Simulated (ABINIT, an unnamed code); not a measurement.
# AlGaN2 (P3m1): bands and cutoff in G0W0 with ABINIT, part 2 of 2

Aim: raise bands and screening cutoff together for AlGaN2 (P3m1) and follow gap.

ABINIT 10.8.3.22 (patched build); LDA and many-body steps on it, plane waves. Known limits of the many-body steps: not at the basis limit; exchange with frozen shells missing; no spin-orbit coupling; coarse k mesh.

So far. Step 3 (Screening, 3×3×2 mesh, 21 bands, screening to 62.6 eV): Local fields lower ε∞ by 4 %. On a Γ-centred mesh this coarse the value itself is usually too large, while a short band sum pulls it down. Step 4 (21 bands, 62.6 eV): The gap on the mesh goes from 2.92 eV to 4.05 eV, a correction of +1.13 eV.

## (6) 41 bands, 114.3 eV

This step: G0W0 on LDA, plane waves, norm-conserving pseudopotentials.

Input file run.abi:

```
acell 3*1.0 Angstrom
rprim 
  3.145282644058 -0.000000000015 0.000000000000
  -1.572641322016 2.723894671844 0.000000000000
  0.000000000000 0.000000000000 5.096893730000
ntypat 3
znucl 13 31 7
natom 4
typat 1 2 3 3
xred 
  0.000000000000 0.000000000000 0.999263770000
  0.666666666667 0.333333333333 0.497174210000
  0.666666666667 0.333333333333 0.111803640000
  0.000000000000 0.000000000000 0.628158390000
pp_dirpath "pseudos"
pseudos "Al.upf, Ga.upf, N.upf"
ecut 36
ngkpt 3 3 2
nshiftk 1
shiftk 0 0 0
kptopt 1
chksymbreak 0
istwfk *1
occopt 1
irdwfk 1
optdriver 4
nband 41
gwcalctyp 0
ecutsigx 36
symsigma 1
nkptgw 1
kptgw 
  0.0000000000 0.0000000000 0.0000000000
bdgw 
  12 15
ecuteps 4.2
irdscr 1
ppmodel 1
indata_prefix "in"
outdata_prefix "out"
tmpdata_prefix "tmp"
```

Launch:

```sh
> abinit run.abi > log
```

Numbers of over 12 decimals in the logs are rounded to 6 here.

Output:

```text
.Version 10.8.3.22 of ABINIT. v10.8.2 released Aug 2026.

 Symmetries : space group P3 m 1 (#156); Bravais hP (primitive hexag.)
[... echo of the input left out ...]
== DATASET  1 ==================================================================
-   mpi_nproc: 1, omp_nthreads: -1 (-1 if OMP is not activated)

--- !DatasetInfo
iteration_state: {dtset: 1, }
dimensions: {natom: 4, nkpt: 6, mband: 41, nsppol: 1, nspinor: 1, nspden: 1, mpw: 3066, }
cutoff_energies: {ecut:  36.0, pawecutdg:  -1.0, }
electrons: {nelect:   2.60000000E+01, charge:   0.00000000E+00, occopt:   1.00000000E+00, tsmear:   1.00000000E-02, }

 SIGMA: Calculation of the GW corrections

 Based on a program developped by R.W. Godby, V. Olevano, G. Onida, and L. Reining.
 Incorporated in ABINIT by V. Olevano, G.-M. Rignanese, and M. Torrent.
.Using double precision arithmetic ; gwpc =  8

[... cell and pseudopotentials left out ...]
--------------------------------------------------------------------------------

 ==== K-mesh for the wavefunctions ====
 Number of points in the irreducible wedge :     6
[... list of points left out ...]
 Together with  6 symmetry operations and time-reversal symmetry
 yields    18 points in the full Brillouin Zone.

 ==== Q-mesh for screening function ====
 Number of points in the irreducible wedge :     6
[... list of points left out ...]
 Together with  6 symmetry operations and time-reversal symmetry
 yields    18 points in the full Brillouin Zone.

 vcoul_init : cutoff-mode = AUXILIARY_FUNCTION
 q-points for optical limit:   1
     1)      0.000010    0.000020    0.000030
 setmesh: FFT mesh size selected  =    27x   27x   54
          total number of points  =        39366

 Number of electrons calculated from density =   26.0000; Expected =   26.0000
[...]
number of k-points in IBZ                           6
 number of q-points in IBZ                           6
 number of symmetry operations                       6
 number of k-points in BZ                           18
 number of q-points in BZ                           18
 number of frequencies for dSigma/dE                 9
 frequency step for dSigma/dE [eV]                0.25
 number of omega for Sigma on real axis              0
 max omega for Sigma on real axis  [eV]           0.00
 zcut for avoiding poles [eV]                     0.10

 EPSILON^-1 parameters (SCR file):
 dimension of the eps^-1 matrix on file            135
 dimension of the eps^-1 matrix used               135
 number of plane-waves for wavefunctions          3027
 number of bands                                    41
 number of q-points in IBZ                           6
 number of frequencies                               2
 number of real frequencies                          1
 number of imag frequencies                          1

 matrix elements of self-energy operator (all in [eV])

 Perturbative Calculation

--- !SelfEnergy_ee
iteration_state: {dtset: 1, }
kpoint     : [   0.000,    0.000,    0.000, ]
spin       : 1
KS_gap     :    2.921
QP_gap     :    3.794
Delta_QP_KS:    0.873
data: !SigmaeeData |
     Band     E0 <VxcDFT>   SigX SigC(E0)      Z dSigC/dE  Sig(E)    E-E0       E
       12   5.381 -17.816 -21.198   3.856   0.794  -0.259 -17.439   0.377   5.758
       13   5.381 -17.816 -21.198   3.856   0.794  -0.259 -17.439   0.377   5.758
       14   8.302 -13.907  -9.027  -3.349   0.817  -0.224 -12.656   1.250   9.553
       15  10.864 -12.213  -6.717  -3.856   0.828  -0.208 -10.856   1.358  12.222

== END DATASET(S) ==============================================================
================================================================================

 -outvars: echo values of variables after computation  --------
           etotal      0.0000000000E+00
            nband          41
             nkpt           6
          spgroup         156
 [... the other variables as echoed above ...]

 Calculation completed.
```

Hardware: 1 MPI rank of Arm Neoverse N1, shared host.

This step gave:

* G0W0 gap on the points computed: 3.795 eV
* starting gap on the mesh: 2.921 eV
* k of the valence top: 0, 0, 0
* k of the conduction bottom: 0, 0, 0
* Z at the valence top: 0.794
* Z at the conduction bottom: 0.817
* least direct G0W0 gap on the computed points: 3.795 eV

Against G0W0 in ABINIT (3×3×2 mesh, 21 bands, screening to 62.6 eV, Godby-Needs plasmon pole), the gap moves by −0.259 eV.

## (7) Screening, 3×3×2 mesh, 83 bands, screening to 176.9 eV

This step: RPA screening on LDA, plane waves, norm-conserving pseudopotentials.

run.abi, as its differences from that of step 6:

```diff
@@ -25,15 +25,8 @@
 irdwfk 1
-optdriver 4
-nband 41
-gwcalctyp 0
-ecutsigx 36
-symsigma 1
-nkptgw 1
-kptgw 
-  0.0000000000 0.0000000000 0.0000000000
-bdgw 
-  12 15
-ecuteps 4.2
-irdscr 1
-ppmodel 1
+optdriver 3
+nband 83
+ecuteps 6.5
+inclvkb 2
+awtr 1
+symchi 1
 indata_prefix "in"
```

Launch:

```sh
> abinit run.abi > log
```

Output:

```text
.Version 10.8.3.22 of ABINIT. v10.8.2 released Aug 2026.

 Symmetries : space group P3 m 1 (#156); Bravais hP (primitive hexag.)
[... echo of the input left out ...]
== DATASET  1 ==================================================================
-   mpi_nproc: 1, omp_nthreads: -1 (-1 if OMP is not activated)

--- !DatasetInfo
iteration_state: {dtset: 1, }
dimensions: {natom: 4, nkpt: 6, mband: 83, nsppol: 1, nspinor: 1, nspden: 1, mpw: 3066, }
cutoff_energies: {ecut:  36.0, pawecutdg:  -1.0, }
[...]
--------------------------------------------------------------------------------
[... chi0 elements left out ...]
 For q-point:  0.000010 0.000020 0.000030
  dielectric constant =   6.5811
  dielectric constant without local fields =   7.1677

  Average fulfillment of the sum rule on Im[epsilon] for q-point    1 :     58.27  [%]
[... wings left out ...]
  q-point number  2        q = ( 0.333333, 0.000000, 0.000000) [r.l.u.]
--------------------------------------------------------------------------------
[... chi0 elements left out ...]
  Average fulfillment of the sum rule on Im[epsilon] for q-point    2 :     64.54  [%]

 [... 4 further q-points ...]
```

Hardware: 1 MPI rank.

This step gave:

```yaml
eps_infinity_with_local_fields_on_this_mesh_along_the_program_s_q_direction: 6.581
the_same_without_local_fields: 7.168
plasma_frequency: 28.65 eV
plane_waves_in_the_screening_matrix: 245
```

## (8) 83 bands, 176.9 eV

This step: G0W0 on LDA, plane waves, norm-conserving pseudopotentials.

run.abi, as its differences from that of step 7:

```diff
@@ -25,8 +25,15 @@
 irdwfk 1
-optdriver 3
+optdriver 4
 nband 83
+gwcalctyp 0
+ecutsigx 36
+symsigma 1
+nkptgw 1
+kptgw 
+  0.0000000000 0.0000000000 0.0000000000
+bdgw 
+  12 15
 ecuteps 6.5
-inclvkb 2
-awtr 1
-symchi 1
+irdscr 1
+ppmodel 1
 indata_prefix "in"
```

Launch:

```sh
> abinit run.abi > log
```

Output:

```text
.Version 10.8.3.22 of ABINIT. v10.8.2 released Aug 2026.

 Symmetries : space group P3 m 1 (#156); Bravais hP (primitive hexag.)
[... echo of the input left out ...]
== DATASET  1 ==================================================================
-   mpi_nproc: 1, omp_nthreads: -1 (-1 if OMP is not activated)

--- !DatasetInfo
iteration_state: {dtset: 1, }
dimensions: {natom: 4, nkpt: 6, mband: 83, nsppol: 1, nspinor: 1, nspden: 1, mpw: 3066, }
cutoff_energies: {ecut:  36.0, pawecutdg:  -1.0, }
[...]
13   5.381 -17.816 -21.198   3.423   0.793  -0.261 -17.783   0.033   5.414
       14   8.302 -13.907  -9.027  -3.756   0.815  -0.227 -12.992   0.915   9.217
       15  10.864 -12.213  -6.717  -4.298   0.827  -0.210 -11.223   0.990  11.854

== END DATASET(S) ==============================================================
================================================================================

 -outvars: echo values of variables after computation  --------
           etotal      0.0000000000E+00
            nband          83
             nkpt           6
          spgroup         156
 [... the other variables as echoed above ...]

 Calculation completed.
```

Hardware: 1 MPI rank.

This step gave:

```yaml
g0w0_gap_on_the_points_computed: 3.803 eV
starting_gap_on_the_mesh: 2.921 eV
k_of_the_valence_top: 0, 0, 0
k_of_the_conduction_bottom: 0, 0, 0
least_direct_g0w0_gap_on_the_computed_points: 3.803 eV
```

Against G0W0 in ABINIT (3×3×2 mesh, 41 bands, screening to 114.3 eV, Godby-Needs plasmon pole), the gap moves by +0.008 eV.

## (9) The runs together

```
               run   mesh  bands  screening cutoff (eV)  DFT gap (eV)  gap on the mesh (eV)  direct (eV)  ε∞ used
 21 bands, 62.6 eV  3×3×2     21                   62.6         2.921                 4.054        4.054     6.65
41 bands, 114.3 eV  3×3×2     41                  114.3         2.921                 3.795        3.795     6.60
83 bands, 176.9 eV  3×3×2     83                  176.9         2.921                 3.803        3.803     6.58
```

## (10) What came out

```
21 bands, 62.6 eV  : 4.054 eV
41 bands, 114.3 eV : 3.795 eV
83 bands, 176.9 eV : 3.803 eV
known limits       : not at the basis limit; exchange with frozen shells missing; no spin-orbit coupling; coarse k mesh
```

**Reading.** From the first rung to the last the gap moves by −0.25 eV. The gap turns back along the series, so no limit is drawn from it. In the G0W0 runs levels were corrected at 1 k point alone, so a gap called «on the mesh» is the least over those, and an edge elsewhere would be missed. The 3×3×2 mesh is coarse for this cell, which bears on the long-range parts of exchange and screening. The norm-conserving file of at least one element keeps a d shell over frozen s and p shells of the same row. Exchange with those shells is missing from the self-energy, an error of 0.3 to 0.9 eV in cases checked, whose sign depends on which edge lies on those atoms. The many-body steps are scalar-relativistic: spin-orbit coupling is not in them.

[Paths, hosts, dates, memory and timing lines, banners, echoed tables and standing remarks are left out of the program output.]

[Logs are printed without paths, hosts, clocks, repeated set-up lines and the standing remarks that a program may print on its own settings, such as how far it seeks lower states.]

[Runs of the session that timed out or met a known fault of the program may be left out.]

[Hosts, paths, dates, database ids (printed as entryN), source tags and the programs' standing remarks are cut or masked in the printed files.]

[G0W0 gaps are taken among the corrected bands and points alone; a level outside them can change the order at an edge.]

[Where the unnamed code stands beside ABINIT at settings called matched, ABINIT's density can come from a denser mesh and the files from another edition; pairs whose starting gaps differed by over 0.03 eV were left out, so agreement reads better than it is.]
